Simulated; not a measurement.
# Formal and Born charges in the in-plane ionic dielectric constant of RbLuSe₂

RbLuSe₂ is a layered crystal: sheets of Lu and Se are separated by sheets of Rb. Its static dielectric constant governs how well charged defects are screened. Formal charges can be written down from valence alone, so it is useful to know how much of the ionic response they capture for a field in the layers, normal to the c axis.

## From a mode to a dielectric constant

An atom of mass M and effective charge Z, shifted by s, makes a dipole Z e s. In a normal mode of amplitude Q the shift is s = η Q/√M, where η is the atom's component of the unit eigenvector along the field. The dipole of the cell is then e p Q, with the mode charge

p = Σ Z η/√M,

summed over the atoms. For harmonic forces, a static field E drives the mode until

ω²Q = e p E.

Here E is the macroscopic field, so ω is the transverse frequency, at which no such field opposes the motion. Dividing the dipole by the cell volume Ω and by ε₀E gives the mode's part of the dielectric constant:

Δε = e²p²/(ε₀Ωω²).

The choice of Z remains. A point ion that moves rigidly carries its static charge, taken here as the formal valence. The Born charge is the dipole actually made per unit shift. It also contains charge that flows along bonds as they stretch, and the deformation of the electron clouds.

## Data

| quantity | symbol | value | unit | origin |
| --- | --- | --- | --- | --- |
| volume of the primitive cell | Ω | 113.77 | Å³ | computed [1] |
| electronic dielectric constant along this axis | ε_∞ | 6.300 | – | computed [1] |
| transverse frequency of polar mode 1 | ω_1 | 124.2 | cm⁻¹ | computed [1] |

[1] Computed: unnamed code, DFT PBEsol, scalar-relativistic, plane waves, PAW.

Constants: e = 1.6022×10⁻¹⁹ C; u = 1.6605×10⁻²⁷ kg; e^2/4πε_0 = 14.4 eV Å; c = 2.9979×10⁸ m/s.

The computed values come from a linear-response calculation whose starting structure was taken from the Crystallography Open Database.

The runs behind the computed values (settings):

| task | program | k mesh | cutoff | occupations | volume an atom (Å³) | gap on the mesh (eV) |
| --- | --- | --- | --- | --- | --- | --- |
| phonons by linear response | unnamed code | 9×9×9 | 420 eV | fixed | 28.443 | 1.79 |

The next table gives the charges and the eigenvector; its column "e, mode 1" holds the components η.

Atoms of the cell: mass (tabulated), formal charge (formal valence), Born charge along the axis, and the component along the axis of each mode's unit eigenvector of the mass-weighted matrix (computed: unnamed code, DFT PBEsol, scalar-relativistic, plane waves, PAW):

| atom | mass (u) | formal charge | Born charge | e, mode 1 |
| --- | --- | --- | --- | --- |
| Rb | 85.47 | 1 | 1.015 | 0.192 |
| Lu | 175.0 | 3 | 4.313 | 0.602 |
| Se | 78.97 | −2 | −2.664 | −0.548 |
| Se | 78.97 | −2 | −2.664 | −0.548 |

Both sets of charges sum to zero over the cell, as they must if a rigid translation is to make no dipole. In mode 1, Rb and Lu move against Se. Symmetry allows a second polar mode in the plane, which is left out of the sums and weighed at the end.

## The numbers

**Conversion factor.** With p in e/√u, Ω in Å³ and ω as a wavenumber in cm⁻¹, the constants combine into

K = e²/(ε₀ · u · Å³ · (2πc)²).

The factor 1.6022×10⁻¹⁹ turns eV into J, 10⁻²⁰ turns Å² into m², and 100 turns cm⁻¹ into m⁻¹:

K = 4π × 14.4 × 1.6022×10⁻¹⁹ / (1.6605×10⁻²⁷ × 10⁻²⁰) / (2π × 2.9979×10⁸ × 100)²

K = 4.9210×10⁷ cm⁻² Å³ u/e²

Both estimates need K/Ω = 4.9210×10⁷/113.77 = 4.325×10⁵ cm⁻² u/e².

**Formal charges.** The two Se atoms contribute equally:

p₁ᶠ = 1 × 0.192/√85.47 + 3 × 0.602/√175.0 + 2 × (−2) × (−0.548)/√78.97 = 0.404 e/√u

Δεᶠ = 4.325×10⁵ × 0.404²/124.2² = 4.58

**Born charges.** Only Z changes:

p₁ᵇ = 1.015 × 0.192/√85.47 + 4.313 × 0.602/√175.0 + 2 × (−2.664) × (−0.548)/√78.97 = 0.546 e/√u

Δεᵇ = 4.325×10⁵ × 0.546²/124.2² = 8.36

**Static constant.** Adding the electronic part gives

εₛ = ε∞ + Δεᵇ = 6.300 + 8.36 = 14.7

| step | symbol | value | unit |
| --- | --- | --- | --- |
| factor from p²/Ω to squared wavenumber | K | 4.9210×10⁷ | cm⁻² Å³ u/e² |
| charge of mode 1 with formal charges | p_1^f | 0.404 | e/√u |
| ionic part of the dielectric constant with formal charges | Δε^f | 4.58 | – |
| charge of mode 1 with Born charges | p_1^b | 0.546 | e/√u |
| ionic part of the dielectric constant with Born charges | Δε^b | 8.36 | – |
| static dielectric constant with Born charges | ε_s | 14.7 | – |

## What the comparison shows

| quantity | this estimate | held against | unit | estimate less reference |
| --- | --- | --- | --- | --- |
| ionic part with formal charges, against the relaxed-ion response of the full calculation | 4.58 | 8.36 (a) | – | −3.78 (−45 %) |
| ionic part with Born charges, against the same | 8.36 | 8.36 (a) | – | 0 (+0.0 %) |

(a) Full calculation, as in [1].

The reference is the relaxed-ion response computed with PBEsol, not a measurement. Formal charges give an ionic part of 4.58, which is 45 % too low; Born charges give 8.36. The exact match in the second line checks only the hand working, since the program sums the same expression.

The frequency and eigenvector are common to both estimates, so they cannot cause the gap between them. The charges do: the mode charge rises by a factor of 1.35, and Δε goes as its square. For shifts in the plane Rb hardly contributes to this rise, with a Born charge only 0.015 above its formal one. The excess is roughly 1.3 on Lu and roughly 0.66 in magnitude on each Se, which points to the Lu–Se bonds. Charge flowing along partly covalent bonds is the likely origin, but this is a conjecture, because the Born charges alone do not separate such flow from cloud deformation.

The omitted mode can be bounded. Its eigenvector must be orthogonal to mode 1 and to the rigid translation, whose components go as √M. This fixes it at roughly 0.87 on Rb, −0.47 on Lu and −0.10 on each Se. With Born charges its mode charge nearly cancels, to below 0.01 e/√u. With formal charges it is roughly 0.035 e/√u. The full calculation puts this mode at roughly 68 cm⁻¹, so it would add only about 0.1 to Δεᶠ.

The formal-charge figure does not describe a real crystal of point ions. In such a crystal the dipoles would also act on one another with different strength, and ω would change. The test concerns the charges alone, with the modes held fixed.

As a prediction for a sample, 8.36 is sensitive to the frequency: since Δε goes as 1/ω², an error of 5 % in ω, plausible for this functional, shifts it by about 10 %. Thermal motion, absent from the static lattice, can also shift ω. The clamped cell costs nothing here, because a crystal with inversion symmetry has no piezoelectric strain linear in the field. The total of 14.7 carries a further doubt from ε∞, which functionals of this kind usually overestimate because they make the gap too small.

Wall times in the study that this comes from, which may hold more runs than are used here (PBEsol, RbLuSe2, 4 atoms, k-mesh 9×9×9, cutoff 420 eV), all on 2 threads of Intel Xeon 6975P-C (Granite Rapids), shared host:

| run | runs | wall time |
| --- | --- | --- |
| cell relaxation | 2 | 23 to 34 s each |
| DFPT phonons | 1 | 13 min |
